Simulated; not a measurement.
# Charge state −1 of Na_Si in SiC (F-43m), part 2 of 2

Wanted: the geometry of Na_Si at charge −1 in SiC (F-43m), and the states that it brings. We take a cell of 54 host atoms with 1 Si taken out and 1 Na put in.

Plane-wave PAW DFT, r2SCAN; relaxation and single points of a defect supercell at fixed charge in a uniform background.

So far: The starting structure; Geometry, r2SCAN.

## (3) Single point

Level of this step: plane-wave PAW DFT, r2SCAN; single point of a charged defect supercell on the structure relaxed with r2SCAN; PAW set soft_1.

This run also reports how far each state near the gap is spread.

qm1.point/input.yaml reads:

```yaml
crystal:
  checkpoint: "../qm1.relax_smeared.run"
  host: checkpoint
total_charge: -1
basis:
  ecutwfc: 500
  xc_grid: 2
hamiltonian:
  xc: r2scan
  pseudopotentials: { kind: paw, paw: { folder: soft_1 } }
kpoints:
  mp_grid: { grid: [2, 2, 2], shift: [0.5, 0.5, 0.5] }
scf:
  occupations: { method: fermi_dirac, width: 0.01 }
  max_iter: 80
output:
  forces: true
  eigenvalues: true
  charged_corrections:
    epsilon: 7.06
    static_epsilon: 10.43
    defect_position: [0.333333, 0.666667, 0.666667]
  eigenstates: { localisation: true }
  populations: true
  band_densities: [{ bands: [v1, v1] }, { bands: [c1, c1] }]
  write_density: true
  write_potential: true
  volumetric_format: npy
  elf: true
checkpoint:
  read: "../qm1.relax_smeared.run"
  write: "../qm1.point.run"
  compress: false
  write_wavefunctions: false
  write_every: 100000
```

Command:

```console
dft run input.yaml --threads 4 --pin off --max-ram 7536MiB --backend cpu --events-out ev --progress --plain --runs-dir out
```

Numbers of over 12 decimals in the logs are rounded to 6 here.

The program printed:

```text
[...]
crystal.checkpoint: the structure is that of <dir>, a `relax` run, at its step 6: its result, under r2scan at a charge of -1 e; 54 atoms read, 0 with a starting moment; crystal.structure_sha256 for this input is
[...]
Crystal: 54 atoms, lattice volume = 558.142 Å³
Basis set: ecut = 500 eV, 14163 PW (Γ), exchange–correlation on 144×144×144 points (8 copies of the dense FFT grid, shifted against one another)
Bands: 165, of which v1, the nominal top of the filled ones, is band 111 counted from 1 (110 counted from 0)
Symmetry: 1 space group operations
[...]
k-points: 4 of 8 (time reversal used)
[...]
Stability of the state it starts from, as read at its close in the unpolarized treatment: not read negative (Ritz values of 1 − χ₀K, real part plus size of imaginary part, from 1.1 to 1.4, by its mixing steps under no symmetry)
[...]
SCF iter   1: F=—  HF=-24897.787024 eV  |F-HF|=—  |Δ(HF+E_count)|=         —  Δρ=1.57e-6  dr2=2.96e-8  dr2_τ=9.14e-10  ethr=4.20e-11  ⟨swp⟩=3.0  Hψ=1551  notcnv=0
[...]
SCF iter   3: F=-24897.787024 eV  HF=-24897.787024 eV  |F-HF|=1.35e-9  |Δ(HF+E_count)|=   4.12e-8  Δρ=6.03e-7  dr2=2.59e-9  dr2_τ=7.29e-11  ethr=1.33e-11  ⟨swp⟩=6.8  Hψ=3699  notcnv=0
SCF 1 converged in 3 iterations: F = -24897.787024 eV  dr2 = 2.59e-9
[...]
SCF converged after 3 iterations
Free energy (F): -24897.787024 eV
[...]
Internal energy: -24897.767214 eV  (E = F + TS)
E sigma→0 (E₀):  -24897.777119 eV
Entropy (-TS):   -0.019811 eV (-0.367 meV/atom)
Fermi energy:    10.237322 eV
[...]
--- Forces (eV/Å), atoms counted from 1 ---
  atom   1  Si     0.00247486     0.00084260     0.00143323
  atom   2  C      0.00082316    -0.00086617     0.00091206
  [... 15 atoms left out ...]
  atom  18  C      0.00604970     0.00233440     0.00251886
  [... 2 atoms left out ...]
  atom  21  Si     0.00090696     0.00929050    -0.00295678
  [... 1 atom left out ...]
  atom  23  Si    -0.00517922     0.01108998    -0.00493401
  [... 6 atoms left out ...]
  atom  30  C      0.00199027     0.00820722     0.00312861
  atom  31  Si    -0.00469322    -0.00661718     0.00781860
  [... 2 atoms left out ...]
  atom  34  C      0.00114836     0.00006664     0.00687528
  atom  35  Na    -0.00777415    -0.01183473    -0.01211177
  atom  36  C      0.00026566     0.00204313     0.00103411
  [... 14 atoms left out ...]
  atom  51  Si     0.00724433     0.00114015    -0.00508998
  [... 1 atom left out ...]
  atom  53  Si     0.00438090    -0.00571641    -0.00558443
  [... 1 atom left out ...]
  max |Σ_I F_I| component: 3.50e-3 eV/Å
--- Charged-cell corrections in eV (Makov–Payne, q = -1.000 e, ε = 7.060 of the electrons, 10.430 with the ions) ---
[...]
E_corr1          = +0.357746  (monopole, q²α_M/2εL)
  F Makov-Payne    = n/a  (the rows are of the electrons' constant alone; dft place-levels tells what screens the charge)
[...]
--- Band table (eV) ---
[...]
[... further k-points left out ...]
--- Löwdin populations: 54 sites ---
  site symbol       q [e]
     0     Si      2.9606
     1      C      4.9768
  [... 15 atoms left out ...]
    17      C      5.0093
  [... 2 atoms left out ...]
    20     Si      2.9586
  [... 1 atom left out ...]
    22     Si      2.9549
  [... 6 atoms left out ...]
    29      C      5.0093
    30     Si      2.9550
  [... 2 atoms left out ...]
    33      C      5.0100
    34     Na      8.2770
    35      C      5.0747
  [... 14 atoms left out ...]
    50     Si      2.9586
  [... 1 atom left out ...]
    52     Si      2.9549
  [... 1 atom left out ...]
  spilling = 0.010136 (of n_electrons = 222.000000)
--- Band densities, each state counted as filled ---
  window                                       electrons  max residual (eV)  cut levels
  bands: [v1, v1]                               2.000000             1.7e-7           3
  bands: [c1, c1]                               2.000000             1.7e-7           3
```

It took 25 s on 4 threads of Arm Neoverse V2, shared host; peak memory 2.4 GiB; 100 s of CPU time.

In the SCF lines HF is the Harris–Foulkes energy and dr2 the Hartree energy of the density residual, in eV; the loop may stop once dr2 is under the threshold and the program's other checks hold. Hψ counts applications of the Hamiltonian.

From eigenstates.tsv, first k-point; energies on the run's zero. The participation number counts the atoms that a state is spread over, of 54; bands count from 0.

| spin | band | energy (eV) | occupation | participation | largest share on | share |
| --- | --- | --- | --- | --- | --- | --- |
| both | 104 | 8.383 | 2.00 | 34.5 | C20 | 0.05 |
| both | 105 | 8.506 | 2.00 | 35.0 | C36 | 0.05 |
| both | 106 | 8.506 | 2.00 | 35.0 | C36 | 0.05 |
| both | 107 | 8.940 | 2.00 | 35.2 | C6 | 0.05 |
| both | 108 | 8.940 | 2.00 | 35.2 | C14 | 0.05 |
| both | 109 | 10.013 | 2.00 | 5.0 | C36 | 0.42 |
| both | 110 | 10.282 | 0.02 | 6.2 | C30 | 0.30 |
| both | 111 | 10.282 | 0.02 | 6.2 | C18 | 0.35 |
| both | 112 | 12.158 | 0.00 | 48.2 | Si19 | 0.03 |
| both | 113 | 12.180 | 0.00 | 48.1 | Si9 | 0.03 |
| both | 114 | 12.180 | 0.00 | 48.1 | Si9 | 0.03 |

Valence electrons by atom (Löwdin), nearest atoms first, with the excess over far atoms of the same element, which can also hold differences between inequivalent host sites (the log counts sites from 0):

| atom | distance from the centre (Å) | electrons | excess |
| --- | --- | --- | --- |
| Na35 | 0.01 | 8.277 | - |
| C36 | 2.14 | 5.075 | 0.103 |
| C34 | 2.16 | 5.010 | 0.038 |
| C30 | 2.17 | 5.009 | 0.037 |
| C18 | 2.17 | 5.009 | 0.037 |
| Si53 | 3.07 | 2.955 | -0.004 |
| Si23 | 3.07 | 2.955 | -0.004 |
| Si31 | 3.08 | 2.955 | -0.004 |

Electrostatic potential energy in the ac plane at fractional y = 0.667, through the centre, with atoms of Si and Na within 0.45 Å of it. With pseudopotentials it is smooth inside the atoms' cores, unlike the true potential.

Values in eV, 13 rows by 16 columns, each cell a mean:
```
-18 -16   7  10  -5 -16 -21   1  10   2 -16 -21  -7   9   7 -12
  2   2   9  11  11   6   1   6  11  11   7   1   4  10  11   9
  5   3  10  11   9  10   9   3   7   3   4   5  -3   6   5   2
-15   2  10   9 -15 -17   3  10   6 -16 -18 -11   2   5  -7 -21
-13 -15   9  11  -7 -26 -17   9  11  -5 -14 -19  -5  10   3 -17
 -7  -4   8  11  11   4   2  10  12  10   1  -8   1  10  11   5
  8   1   6   9   8  10  10  10  10   8   8   6   1   8   8   8
 -8   0   0   2 -16 -12   2   3   5 -11 -16  -3  -1   3  -4 -18
-11 -11   8   5 -18  -8 -17   4   7 -11 -11 -17  -2   9  -2 -18
-17 -13   7  10   2 -14 -17   2  11   7  -9 -18  -5   9   9  -4
  7   3   8  10  10   9   4   6  10  10   9   5   4  10  10  10
  1  -2   0   5  -7  -2   1  -3   5  -4  -6   2  -4   4   0  -8
-14  -4   7   3 -21 -12 -12   5   6 -16 -13 -16   2   7  -6 -19
```
Columns run along a (9.2 Å; values clipped at the 3rd and 97th percentile), rows up along c (9.2 Å). Atoms in or near the plane, at fractional coordinates: Si at (0.00, 0.00), Si at (0.00, 0.33), Si at (0.00, 0.67), Si at (0.33, 0.00), Si at (0.33, 0.33), Na at (0.33, 0.67), Si at (0.67, 0.00), Si at (0.67, 0.33), Si at (0.66, 0.67).

ELF in the ac plane at fractional y = 0.667, through the centre, with atoms of Si and Na within 0.45 Å of it. It is the smooth field of the valence electrons, not physical close to the nuclei.

Ten even steps from '_' (0.03) to '@' (0.87), each cell a mean:
```
--::--++====++--::--::--========::::::::========--::
****++--::..::--==****++--......--++****==::....--++
@@@@@@##--____::**@@@@@@##--____--##@@@@%%==..__::**
%%@@@@@@**..__..++%%@@@@%%**==..--**%%@@@@##==..--**
%%%%%%%%##..____..++%%%%%%%%##==--##%%%%%%%%##==--**
%%@@@@%%##....--::..++%%%%@@@@**--**@@@@##%%@@%%====
++%%@@@@##..::**++==..==%%@@@@##::--##@@@@%%@@@@++::
====##%%##..::++--====..==%%%%**--====##%%##%%%%++--
--::--++==..__==++==**::__--++==::--::::++++==++==::
****++==::______--====..____..::--++****==::....::==
%%@@@@##--..__________________..==##@@@@%%==..__..++
%%@@@@%%**--..::==++++++++==::..==##%%@@@@##==....==
%%%%%%%%%%##==--**%%%%%%%%%%**--==##%%%%%%%%%%++--++
%%@@%%%%@@@@##--++%%@@%%%%@@@@++--##@@@@##%%@@%%==--
++%%@@%%%%@@%%--::**@@@@%%@@@@##::--##@@@@%%@@@@++::
====##%%##%%%%==----**%%%%%%@@##--====##%%##%%%%++--
--::--++====++--::--::++******++::::::::==++==++--::
****++--::....--++**++==--::::::--++**++==::....::==
%%@@@@##--____::**@@@@%%++::____--##@@@@%%==..__..++
%%@@@@%%**--..::**%%@@@@%%++::..--**%%@@@@##==....==
%%%%%%%%%%##==--**%%%%%%%%%%**--==##%%%%%%%%%%++--++
%%@@%%##@@@@##--++@@@@%%%%@@@@**--##@@@@##%%@@%%====
++@@@@%%%%@@%%--::**@@@@%%@@@@##::--##@@@@%%@@@@++::
====%%%%##%%%%==----++%%####%%##--====##%%####%%++--
```
Columns run along a (9.2 Å), rows up along c (9.2 Å). Atoms in or near the plane, at fractional coordinates: Si at (0.00, 0.00), Si at (0.00, 0.33), Si at (0.00, 0.67), Si at (0.33, 0.00), Si at (0.33, 0.33), Na at (0.33, 0.67), Si at (0.67, 0.00), Si at (0.67, 0.33), Si at (0.66, 0.67).

Valence density in the ac plane at fractional y = 0.667, through the centre, with atoms of Si and Na within 0.45 Å of it. It is the smooth field of the valence electrons, not physical close to the nuclei.

Ten steps, logarithmic in the rise over the least value, from '_' (0 e/Å³) to '@' (18 e/Å³), each cell a mean:
```
....................................................
::::::..______....::::::..______..::::::....____..::
::--::..________..::----::..____..::----::..____..::
::----::..______..::------::..__..::------::..__....
::----::..________..::------::....::--------::....::
::------::....--::....::------::..::----------::::::
::----::....--##%%**::..::----::....::----------::..
__..::::..__::##@@@@++......::::..__..::::::::::::..
........______++%%@@##::____........................
::::::..______..==++==..________..::::::....____....
::--::::..________......________..::::--::..______..
::----::::..______........______..::------::..____..
::--------::......::::::::::......::--------::......
::----------::....::--------::::..::----------::....
::----------::....::----------::....::----------::..
__..::::::::::..__..::::::::::::..__..::::::::::::..
......................::::..::::....................
::::::..______..::::::::....__....::::::....____....
::--::::..____..::::--::..______..::----::..______..
::------::..____..::----::..____..::------::..____..
::--------::......::------::......::--------::......
::----------::..::::--------::::..::----------::::..
::----------::....::----------::....::----------::..
__..::::::::::..__..::::::::::::..__..::::::::::::..
```
Columns run along a (9.2 Å), rows up along c (9.2 Å). Atoms in or near the plane, at fractional coordinates: Si at (0.00, 0.00), Si at (0.00, 0.33), Si at (0.00, 0.67), Si at (0.33, 0.00), Si at (0.33, 0.33), Na at (0.33, 0.67), Si at (0.67, 0.00), Si at (0.67, 0.33), Si at (0.66, 0.67).

From the caveats of place-levels on the r2SCAN run of this state at a 2×2×2 shifted mesh, each cut to its opening words:

- charge −1: its alignment with the host at atomic sites is doubtful: the mean over the far sites moves by +0.1629 eV from their farther parts to their nearer, more than [...]

## (4) Outcome

* charge: −1
* total moment: none, the run has no spin polarisation
* energy over the lowest state of this charge, uncorrected: 0.44 eV
* energy gained in the first finished relaxation of this state as set up: 5.16 eV, from the randomly displaced start
* largest displacement from the ideal sites: 0.28 Å
* neighbours of Na35: C 2.15, C 2.16, C 2.16, C 2.16, Si 3.08, Si 3.08, Si 3.08, Si 3.08, Si 3.08, Si 3.08, Si 3.08, Si 3.08, Si 3.08, Si 3.08 Å
* correction by place-levels, image charge and alignment (r2SCAN): 0.37 eV
* move of Na35 off its site: 0.01 Å
* states at the filling edge: filled in part

**Reading.** At charge −1 the cell relaxes by 5.16 eV from its start (a figure that depends in part on that start) in its first finished relaxation; after the last one (r2SCAN) atoms stand up to 0.28 Å from the ideal sites. place-levels (r2SCAN) holds charge −1 at 2 μB (lowest) and 0 μB (0.46 eV over the lowest), and puts (0/−1) at 1.15 eV and (−1/−2) at 1.78 eV (with band filling) above the valence top, with a gap of 1.71 eV. Another run of this charge, with another spin or start, lies 0.44 eV lower under r2SCAN at a 2×2×2 shifted mesh, so this is not the ground state. The energy fell by 5.157 eV from the randomly displaced start; against the sites as typed, C30 ends farthest off, by 0.28 Å, once the mean shift is taken out. Under r2SCAN at a 2×2×2 shifted mesh, some levels at the filling edge are filled in part, under a smearing of 0.01 eV. Fixed occupations did not converge here, and a width of 0.01 eV did. Keep in mind: r2SCAN makes the gap too small and tends to spread out bound carriers.

[Logs are printed without paths, hosts, clocks, repeated set-up lines and the standing remarks that a program may print on its own settings, such as how far it seeks lower states.]

[Hosts, paths, dates, database ids (printed as entryN), source tags and the programs' standing remarks are cut or masked in the printed files.]

[A defect's name tells the site on which it was built; relaxed atoms can leave that site.]

[For some hosts the program warned that the k-mesh of the response run may be too coarse for force constants and the static dielectric constant; such warnings are not shown here.]
